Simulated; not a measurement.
## Bands by layer and vacuum level of the (111) face of bcc Rb (12-atom slab)

How far below the vacuum do the levels of the (111) face of bcc Rb (12-atom slab) lie, and where along the normal do they sit?

Calculated with an electronic-structure code; DFT, PBEsol, plane-wave PAW, default files, scalar-relativistic.

The database entry behind the starting cell lists a temperature near 78 K, so it need not match the best structure at ambient conditions.

## (1) The starting structure

Symmetry: Im-3m, No. 229, cubic system. The conventional cell has a = 5.605 Å, b = 5.605 Å, c = 5.605 Å, α = 90.00°, β = 90.00°, γ = 90.00°. Rb has 8 Rb at 4.85 Å nearest.

## (2) The crystal that the slab is cut from

The crystal itself, as given and without relaxation, is the reference for what the surface changes.

Input file input.yaml:

```yaml
crystal:
  lattice:
    - [-2.8025, 2.8025, 2.8025]
    - [2.8025, -2.8025, 2.8025]
    - [2.8025, 2.8025, -2.8025]
  atoms:
    - { symbol: Rb, position: [0.0, 0.0, 0.0] }
kpoints:
  mp_grid: { grid: [10, 10, 10] }
scf:
  occupations: { method: fermi_dirac, width: 0.05 }
  n_extra_bands: 12
hamiltonian:
  xc: pbesol
  pseudopotentials: { kind: paw }
output:
  forces: true
  stress: true
  efg: { contact_densities: true }
  dos:
    projected: true
    de: 0.05
    e_range: [-30, 12]
    nscf_kmesh: { grid: [14, 14, 14] }
```

Launch:

```console
$ dft run input.yaml --threads 4 --pin off --max-ram 8192MiB --backend cpu --events-out ev --progress --plain --runs-dir out
```

Numbers of over 12 decimals in the logs are rounded to 6 here.

The program printed:

```text
scf.n_extra_bands = 12 over 5 filled bands (N_el = 9.0): the run solves 17 bands
Rb: output.efg is read without spin–orbit coupling, which moves field gradients at and beside such atoms by some per cent and up to a factor of two; PAW files take it under magnetization.noncollinear and magnetization.spin_orbit
Engine: dft, aarch64-unknown-linux-gnu
Pseudopotentials: kind: paw
Pseudopotential: Rb, paw, valence charge 9, recommended cutoff 420 eV (normal), Rb.paw
Functional definition: PBEsol
  exchange = pbesol_x
  correlation = pbesol_c
Crystal: 1 atoms, lattice volume = 88.043 Å³
Basis set: ecut = 420 eV, 1721 PW (Γ), exchange–correlation on 72×72×72 points (8 copies of the dense FFT grid, shifted against one another)
Bands: 17, of which v1, the nominal top of the filled ones, is band 5 counted from 1 (4 counted from 0)
Symmetry: 48 space group operations
Space group: Im-3m (ITA 229), of the structure as read, at distance tolerance 4.4e-5 Å
k-points: 47 of 1000
Non-local potential: Rb, projectors of the file, l = 0: 3, l = 1: 2, l = 2: 2
PAW form: soft (Blöchl's): semilocal exchange-correlation on the pseudo side does not see the compensation charge
PAW frozen core: Rb, regenerated for the run's functional, and the local potential with it (the file was generated under x = pbe(κ = 0.804, μ = 0.219515), c = pbe(β = 0.066725))
PAW one-centre angular grid: Rb, 110 points (default); XC on 64 Gauss nodes
Initial density: superposition of atomic densities (neutral atoms: chi_scale 0, normalization atom), corrected by the library's trained network
Initial wavefunctions: pseudopotential atomic-orbital guess
Functional: x = pbesol(κ = 0.804, μ = 0.123457), c = pbesol(β = 0.046)
SCF iter   1: F=—  HF=-3216.993260 eV  |F-HF|=—  |Δ(HF+E_count)|=         —  Δρ=6.08e-4  dr2=1.13e-4  ethr=1.77e-3  ⟨swp⟩=7.9  Hψ=5280  notcnv=0  defer=45
preconditioner: auto → Kerker (q_TF=auto, 1.866 Å⁻¹)  [metal: Δε(μ)=0.083 eV  Ē_g=7.041 eV  σ=0.050 eV  W_gap=0.34  n_scr=12 (ndim 8)  ℏωp=4.0 eV  f_vac=0.000  D(μ)=1.19/eV (n_scr^D=0)]
SCF iter   2: F=—  HF=-3216.993562 eV  |F-HF|=—  |Δ(HF+E_count)|=   3.02e-4  Δρ=2.89e-4  dr2=2.72e-5  ethr=1.26e-6  ⟨swp⟩=3.3  Hψ=1543  notcnv=0  defer=146
SCF iter   3: F=—  HF=-3216.993576 eV  |F-HF|=—  |Δ(HF+E_count)|=   1.38e-5  Δρ=3.39e-5  dr2=1.03e-6  ethr=3.02e-7  ⟨swp⟩=2.0  Hψ=794  notcnv=0  defer=146
SCF iter   4: F=—  HF=-3216.993576 eV  |F-HF|=—  |Δ(HF+E_count)|=   8.78e-9  Δρ=1.98e-5  dr2=4.30e-7  ethr=1.14e-8  ⟨swp⟩=1.0  Hψ=582  notcnv=0  defer=146
iter 5 did not close the SCF: its close was put off for the readings that it lacked (scf_convergence_deferred on its scf_iter line)
SCF iter   5: F=-3216.993576 eV  HF=-3216.993576 eV  |F-HF|=1.02e-9  |Δ(HF+E_count)|=   2.36e-8  Δρ=3.45e-6  dr2=1.77e-8  ethr=4.78e-9  ⟨swp⟩=2.4  Hψ=746  notcnv=0  defer=146
SCF iter   6: F=-3216.993576 eV  HF=-3216.993576 eV  |F-HF|=3.89e-10  |Δ(HF+E_count)|=   2.47e-9  Δρ=7.68e-7  dr2=5.50e-10  ethr=1.97e-10  ⟨swp⟩=7.6  Hψ=4063  notcnv=0
SCF 1 converged in 6 iterations: F = -3216.993576 eV  dr2 = 5.50e-10
  greatest PAW one-centre occupation: 0.975 electrons in one spin orbital (limit 2), on the Rb atom at site 0 (counted from 0), in its partial waves of l = 0
NSCF: frozen V_eff on 104 k-points
SCF converged after 6 iterations
Free energy (F): -3216.993576 eV
Harris-Foulkes:  -3216.993576 eV  (|F-HF|=3.89e-10)
Internal energy: -3216.984214 eV  (E = F + TS)
E sigma→0 (E₀):  -3216.988895 eV
Entropy (-TS):   -0.009362 eV (-9.362 meV/atom)
Fermi energy:    2.013847 eV
--- Per-component energies (eV) ---
  E_band       = -117.828522
  E_kinetic    = 190.855181
  E_local      = -703.426770  (includes V_loc(G=0)·N_el)
  E_nonlocal   = 175.146956
  E_hartree    = 195.997108
  E_xc         = -127.750488
  E_vxc        = -134.265902  (∫ρ·V_xc dr)
  E_paw        = -2569.277115  (= ΣΔE_a)
  E_vpaw       = -38.132173  (= ΣTr[D̂ρ^β])
  E_aug_tail   = -0.000001  (compensation charges beyond the density's cutoff)
  E_ewald      = -378.652756
  E_core_change = 0.123671  (= ΣΔE_core)
  E_smearing   = -0.009362  (= −TS)
  E_closure    = -0.000000  (closes the sum)
  Σ components = -3216.993576   (vs F -3216.993576, Δ=0.00e0)
--- Forces (eV/Å), atoms counted from 1 ---
  atom   1  Rb     0.00000000    -0.00000000     0.00000000
  max |Σ_I F_I| component: 1.64e-32 eV/Å
--- Stress (GPa, compression-positive) ---
       -0.049385      -0.000000       0.000000
        0.000000      -0.049385      -0.000000
       -0.000000      -0.000000      -0.049385
  P = ⅓ Tr σ = -0.0494 GPa (-0.494 kbar)
--- PAW observables at the nuclei: V_zz in 10²¹ V/m², potentials from the cell's mean, atoms counted from 1 ---
  atom   1  Rb V_zz =    +0.000000   η = 0.0000   by run symmetry: forbidden
            electrostatic potential = -5298.835974 V   contact ρ = 361354.159101 e/Å³
--- Band table (eV; the first three rows and the last of 47) ---
  k-point 0: bands = [... 1 lower, -10.8649, -10.8649, -10.8649, -0.0063, 5.7250, 5.7250, 5.7250, 6.6943, ... 8 higher]
  k-point 1: bands = [... 1 lower, -10.8755, -10.8684, -10.8649, 0.1154, 5.5301, 5.5584, 5.8379, 6.4683, ... 8 higher]
  k-point 2: bands = [... 1 lower, -10.9031, -10.8774, -10.8649, 0.4688, 4.8801, 5.2154, 6.1711, 6.4492, ... 8 higher]
  k-point 46: bands = [... 1 lower, -10.9423, -10.9423, -10.9423, 3.2567, 3.2567, 5.3364, 5.3364, 5.3364, ... 8 higher]
```

Run time: 3.1 s. Hardware: 4 threads of Arm Neoverse V1, shared host; peak memory 0.44 GiB; 10 s of CPU time.

This step gave:

| Property | Result |
| --- | --- |
| free energy | -3216.9936 eV |
| energy at zero smearing | -3216.9889 eV |
| smearing term TS | 0.009362 eV |
| Fermi energy | 2.014 eV |
| symmetry operations | 48 |
| pressure | -0.04938 GPa |
| zero of energy | Fermi level |
| share of occupied states in no projected shell | 0.0028 of the occupied states in the window |
| DOS at the Fermi level | 0.9023 states/eV/cell |

The spectra weight each projected shell by its atomic cross section (Dirac–Hartree–Slater) and angular factor, for linear light with the analyser at 0° from the polarisation. Broadening, on top of any smearing of the DOS itself: a Gaussian of 0.15 eV and a Lorentzian of 0.2 eV plus 0 times the binding energy (full widths), Fermi edge at 300 K. Curves are cut 10 eV under the photon energy, above any shell that the free atom's threshold puts out of reach, or at the lower edge of the window: 11.2 eV at 21.2 eV, 30 eV at 40.8 eV, 30 eV at 1486.7 eV, 30 eV at 5950 eV and 30 eV at 9251.7 eV. Dipole terms alone, which is rough above 3 keV; no background, satellites or final-state effects.

How the area divides among the shells (%):

| shell | 21.2 eV | 40.8 eV | 1486.7 eV | 5950 eV | 9251.7 eV |
| --- | --- | --- | --- | --- | --- |
| Rb 4s | 0.0 | 3.2 | 30.6 | 51.4 | 61.1 |
| Rb 5s | 91.0 | 0.5 | 0.8 | 1.4 | 1.6 |
| Rb 4p | 0.0 | 96.3 | 68.6 | 47.2 | 37.3 |
| Rb 5p* | 9.0 | 0.0 | 0.0 | 0.0 | 0.0 |

Cross sections used, in Mb an electron:

| shell | 21.2 eV | 40.8 eV | 1486.7 eV | 5950 eV | 9251.7 eV |
| --- | --- | --- | --- | --- | --- |
| Rb 4s | - | 0.043 | 0.0017 | 1.1e-4 | 4.1e-5 |
| Rb 5s | 0.019 | 0.013 | 9.0e-5 | 5.7e-6 | 2.1e-6 |
| Rb 4p | - | 0.44 | 0.0014 | 4.3e-5 | 1.2e-5 |
| Rb 5p* | 0.049 | 0.0066 | 3.9e-5 | 1.2e-6 | 3.3e-7 |

At the Fermi level the DOS is 0.90 states/eV a cell, and on the broadened curves Rb 5s holds 91 % of the total there.

## (3) Relaxation

System of this step: Rb. The cell holds 12 atoms: 12 Rb. Cell: a = 7.927 Å, b = 7.927 Å, c = 30.798 Å, α = 90.0°, β = 90.0°, γ = 60.0°. It derives from Rb. How the cell was made: stoichiometric; both faces alike. Regions: L1, 1 atom (1 Rb); L2, 1 atom (1 Rb); L3, 1 atom (1 Rb); mid, 2 atoms (2 Rb); rest, 7 atoms (7 Rb). Vacuum lies along c.

The cut or typed positions aren't at rest, and spectra shift with geometry, so the relaxation comes first. 4 atoms are held to stand for the bulk.

Input file input.yaml:

```yaml
crystal:
  lattice:
    - [7.9266670171, 0.0, 0.0]
    - [3.9633335086, 6.8646950041, 0.0]
    - [0.0, 0.0, 30.7982654234]
  atoms:
    - { symbol: Rb, position: [0.0, 0.0, 0.788949153] }
    - { symbol: Rb, position: [0.333333333, 0.333333333, 0.736412943] }
    - { symbol: Rb, position: [0.666666667, 0.666666667, 0.683876734] }
    - { symbol: Rb, position: [0.0, 0.0, 0.631340524] }
    - { symbol: Rb, position: [0.333333333, 0.333333333, 0.578804314] }
    - { symbol: Rb, position: [0.666666667, 0.666666667, 0.526268105] }
    - { symbol: Rb, position: [0.0, 0.0, 0.473731895] }
    - { symbol: Rb, position: [0.333333333, 0.333333333, 0.421195686] }
    - { symbol: Rb, position: [0.666666667, 0.666666667, 0.368659476] }
    - { symbol: Rb, position: [0.0, 0.0, 0.316123266] }
    - { symbol: Rb, position: [0.333333333, 0.333333333, 0.263587057] }
    - { symbol: Rb, position: [0.666666667, 0.666666667, 0.211050847] }
kpoints:
  mp_grid: { grid: [6, 6, 1] }
scf:
  occupations: { method: fermi_dirac, width: 0.05 }
  n_extra_bands: 11
hamiltonian:
  xc: pbesol
  pseudopotentials: { kind: paw }
output:
  forces: true
  write_potential: true
  volumetric_format: []
relax:
  f_tol: 0.03
  max_steps: 45
  constraints: [{ sites: [4, 5, 6, 7] }]
```

The program printed:

```text
[...]
Crystal: 12 atoms, lattice volume = 1675.861 Å³
Basis set: ecut = 420 eV, 32713 PW (Γ), exchange–correlation on 108×108×432 points (8 copies of the dense FFT grid, shifted against one another)
Bands: 65, of which v1, the nominal top of the filled ones, is band 54 counted from 1 (53 counted from 0)
Symmetry: 12 space group operations
[...]
k-points: 7 of 36
[...]
SCF iter   1: F=—  HF=-38603.243066 eV  |F-HF|=—  |Δ(HF+E_count)|=         —  Δρ=1.28e-3  dr2=2.25e0  ethr=1.77e-3  ⟨swp⟩=18.0  Hψ=2457  notcnv=0
[...]
SCF iter   6: F=-38603.129626 eV  HF=-38603.129629 eV  |F-HF|=2.58e-6  |Δ(HF+E_count)|=   3.94e-6  Δρ=1.37e-5  dr2=4.94e-6  ethr=2.08e-8  ⟨swp⟩=17.4  Hψ=4861  notcnv=0
SCF 1 converged in 6 iterations: F = -38603.129626 eV  dr2 = 4.94e-6
[...]
relax step   1: F+E_penalty+E_count = -38603.12962598 eV  Δ(F+E_penalty+E_count) = +0.000e0 eV  max|allowed force component| = 4.827e-2 eV/Å  Δτ_max = 0.0000 Å  (6 SCF iters, dr2 threshold 2.25e-5 eV, accepted)
[...]
iter 1 solved again at ethr=4.44e-7 eV; its pass at ethr=3.10e-3 eV (dr2=4.79e-4 eV) is discarded
[...]
SCF iter   5: F=-38603.132433 eV  HF=-38603.132433 eV  |F-HF|=8.31e-9  |Δ(HF+E_count)|=  5.24e-10  Δρ=9.02e-7  dr2=4.36e-8  ethr=9.26e-11  ⟨swp⟩=13.4  Hψ=3376  notcnv=0
SCF 2 converged in 5 iterations: F = -38603.132433 eV  dr2 = 4.36e-8
relax step   2: F+E_penalty+E_count = -38603.13243340 eV  Δ(F+E_penalty+E_count) = -2.807e-3 eV  max|allowed force component| = 4.559e-2 eV/Å  Δτ_max = 0.0217 Å  (5 SCF iters, accepted)
SCF iter   1: F=—  HF=-38603.147594 eV  |F-HF|=—  |Δ(HF+E_count)|=         —  Δρ=3.72e-4  dr2=7.22e-3  ethr=1.79e-4  ⟨swp⟩=8.6  Hψ=1557  notcnv=0
[...]
SCF iter   7: F=-38603.150311 eV  HF=-38603.150311 eV  |F-HF|=1.36e-8  |Δ(HF+E_count)|=   5.58e-8  Δρ=5.91e-7  dr2=3.09e-8  ethr=9.26e-11  ⟨swp⟩=12.7  Hψ=3296  notcnv=0
SCF 3 converged in 7 iterations: F = -38603.150311 eV  dr2 = 3.09e-8
relax step   3: F+E_penalty+E_count = -38603.15031130 eV  Δ(F+E_penalty+E_count) = -1.788e-2 eV  max|allowed force component| = 1.102e-2 eV/Å  Δτ_max = 0.1944 Å  (7 SCF iters, accepted)
[...]
relax step   4: F+E_penalty+E_count = -38603.15190283 eV  Δ(F+E_penalty+E_count) = -1.592e-3 eV  max|allowed force component| = 1.185e-2 eV/Å  Δτ_max = 0.1210 Å  (6 SCF iters, accepted)
SCF iter   1: F=—  HF=-38603.151649 eV  |F-HF|=—  |Δ(HF+E_count)|=         —  Δρ=5.40e-5  dr2=9.20e-4  ethr=9.21e-6  ⟨swp⟩=3.1  Hψ=830  notcnv=0
[...]
SCF iter   5: F=-38603.152336 eV  HF=-38603.152336 eV  |F-HF|=2.60e-8  |Δ(HF+E_count)|=   3.20e-7  Δρ=1.15e-6  dr2=9.65e-8  ethr=9.26e-11  ⟨swp⟩=12.7  Hψ=4115  notcnv=0
SCF 5 converged in 5 iterations: F = -38603.152336 eV  dr2 = 9.65e-8
relax step   5: F+E_penalty+E_count = -38603.15233603 eV  Δ(F+E_penalty+E_count) = -4.332e-4 eV  max|allowed force component| = 3.205e-3 eV/Å  Δτ_max = 0.0395 Å  (5 SCF iters, accepted)
NSCF: frozen V_eff on 7 k-points
the band table was solved once a step of the walk had ended and its energy, with any forces and stress, was formed, with the checks that follow a solve (2474 applications of the Hamiltonian). They found nothing against the state; the energy, forces and stress were not computed again (output.eigenvalues in the input reference)
WARN: The output density's exchange-correlation potential varies sharply where the density is thin. Do not read a vacuum level from v_tot or v_xc, or from such a field of the output density. On a cell that repeats whose density bears no net charge and no dipole along the vacuum's axis use v_es (v_loc + v_h of the components); under efield.dipole_correction with no amplitude use v_es + v_field, which holds any externa [...]
SCF converged after 5 iterations
Free energy (F): -38603.152336 eV
[...]
Internal energy: -38603.045351 eV  (E = F + TS)
E sigma→0 (E₀):  -38603.098843 eV
Entropy (-TS):   -0.106985 eV (-8.915 meV/atom)
Fermi energy:    0.533779 eV
[...]
--- Forces (eV/Å), atoms counted from 1 ---
  atom   1  Rb     0.00000000    -0.00000000     0.00235562
  atom   2  Rb     0.00000000    -0.00000000     0.00033123
  atom   3  Rb     0.00000000     0.00000000     0.00018773
  atom   4  Rb    -0.00000000     0.00000000    -0.00320480
  atom   5  Rb    -0.00000000     0.00000000    -0.02129063
  atom   6  Rb     0.00000000    -0.00000000     0.02805742
  atom   7  Rb    -0.00000000     0.00000000    -0.02805742
  atom   8  Rb     0.00000000    -0.00000000     0.02129063
  atom   9  Rb     0.00000000    -0.00000000     0.00320480
  atom  10  Rb     0.00000000    -0.00000000    -0.00018773
  atom  11  Rb     0.00000000     0.00000000    -0.00033123
  atom  12  Rb    -0.00000000     0.00000000    -0.00235562
  max |Σ_I F_I| component: 9.25e-18 eV/Å
--- Band table (eV; the first three rows and the last of 7) ---
  k-point 0: bands = [... 50 lower, -0.7256, -0.1396, 0.5093, 1.1197, 1.6087, 1.6276, 1.6276, 1.6543, ... 7 higher]
  k-point 1: bands = [... 50 lower, -0.6227, -0.0480, 0.5822, 0.9535, 1.1310, 1.1762, 1.2925, 1.4058, ... 7 higher]
  k-point 2: bands = [... 50 lower, -0.3227, 0.1899, 0.2271, 0.4125, 0.7426, 0.8030, 0.9568, 1.2230, ... 7 higher]
  k-point 6: bands = [... 50 lower, -0.1849, 0.0345, 0.0534, 0.0534, 0.4215, 0.4320, 0.4320, 0.8737, ... 7 higher]
--- Relaxed structure (5 steps of the walk, 5 accepted, 0 SCFs on fresh bases) ---
  F+E_penalty+E_count = -38603.15233603 eV   max|allowed force component| = 3.205e-3 eV/Å
  atoms:
    - { symbol: Rb, position: [-4.398089798677292e-18, 8.796179597310131e-19, 0.778353] }
    - { symbol: Rb, position: [0.333333, 0.333333, 0.731983] }
    - { symbol: Rb, position: [0.666667, 0.666667, 0.687224] }
    - { symbol: Rb, position: [-1.6849526193518808e-18, 3.369905238686751e-19, 0.627281] }
    - { symbol: Rb, position: [0.333333, 0.333333, 0.578804314] }
    - { symbol: Rb, position: [0.666667, 0.666667, 0.526268105] }
    - { symbol: Rb, position: [0.0, 0.0, 0.473731895] }
    - { symbol: Rb, position: [0.333333, 0.333333, 0.421196] }
    - { symbol: Rb, position: [0.666667, 0.666667, 0.372719] }
    - { symbol: Rb, position: [-1.3893517008232416e-18, 2.7787034016324588e-19, 0.312776] }
    - { symbol: Rb, position: [0.333333, 0.333333, 0.268017] }
    - { symbol: Rb, position: [0.666667, 0.666667, 0.221647] }
```

Wall time 65 s (4 threads); peak memory 2.8 GiB; 4.2 min of CPU time.

Step by step:

| step | energy less that of the first step (eV) | largest force component (eV/Å) |
| --- | --- | --- |
| 1 | 0.0000 | 0.0483 |
| 2 | -0.0028 | 0.0456 |
| 3 | -0.0207 | 0.0110 |
| 4 | -0.0223 | 0.0118 |
| 5 | -0.0227 | 0.0032 |

The run keeps the 12 symmetry operations that it works with, so distortions that break them were not tested.

The atoms that moved most (Å):

| atom | dx | dy | dz | length |
| --- | --- | --- | --- | --- |
| Rb12 | 0.000 | 0.000 | 0.326 | 0.326 |
| Rb1 | 0.000 | 0.000 | -0.326 | 0.326 |
| Rb11 | 0.000 | 0.000 | 0.136 | 0.136 |
| Rb2 | 0.000 | 0.000 | -0.136 | 0.136 |
| Rb9 | 0.000 | 0.000 | 0.125 | 0.125 |
| Rb4 | 0.000 | 0.000 | -0.125 | 0.125 |
| Rb3 | 0.000 | 0.000 | 0.103 | 0.103 |
| Rb10 | 0.000 | 0.000 | -0.103 | 0.103 |

Numbers from this step:

* free energy: -38603.1523 eV
* energy at zero smearing: -38603.0988 eV
* smearing term TS: 0.1070 eV
* Fermi energy: 0.5338 eV
* symmetry operations: 12
* work function, upper face: 2.119 eV
* work function, lower face: 2.119 eV

The relaxation ends 1.9 meV an atom lower, with a largest force component of 0.0032 eV/Å on the free atoms.

[end of part 1 of 3]

[Logs are printed without paths, hosts, clocks, repeated set-up lines and the standing remarks that a program may print on its own settings, such as how far it seeks lower states.]

[Hosts, paths, dates, database ids (printed as entryN), source tags and the programs' standing remarks are cut or masked in the printed files.]

[Maps of the electrostatic potential energy from the program leave out the sawtooth potential of an applied field or a dipole correction, so their vacuum need not be flat; work functions include it.]
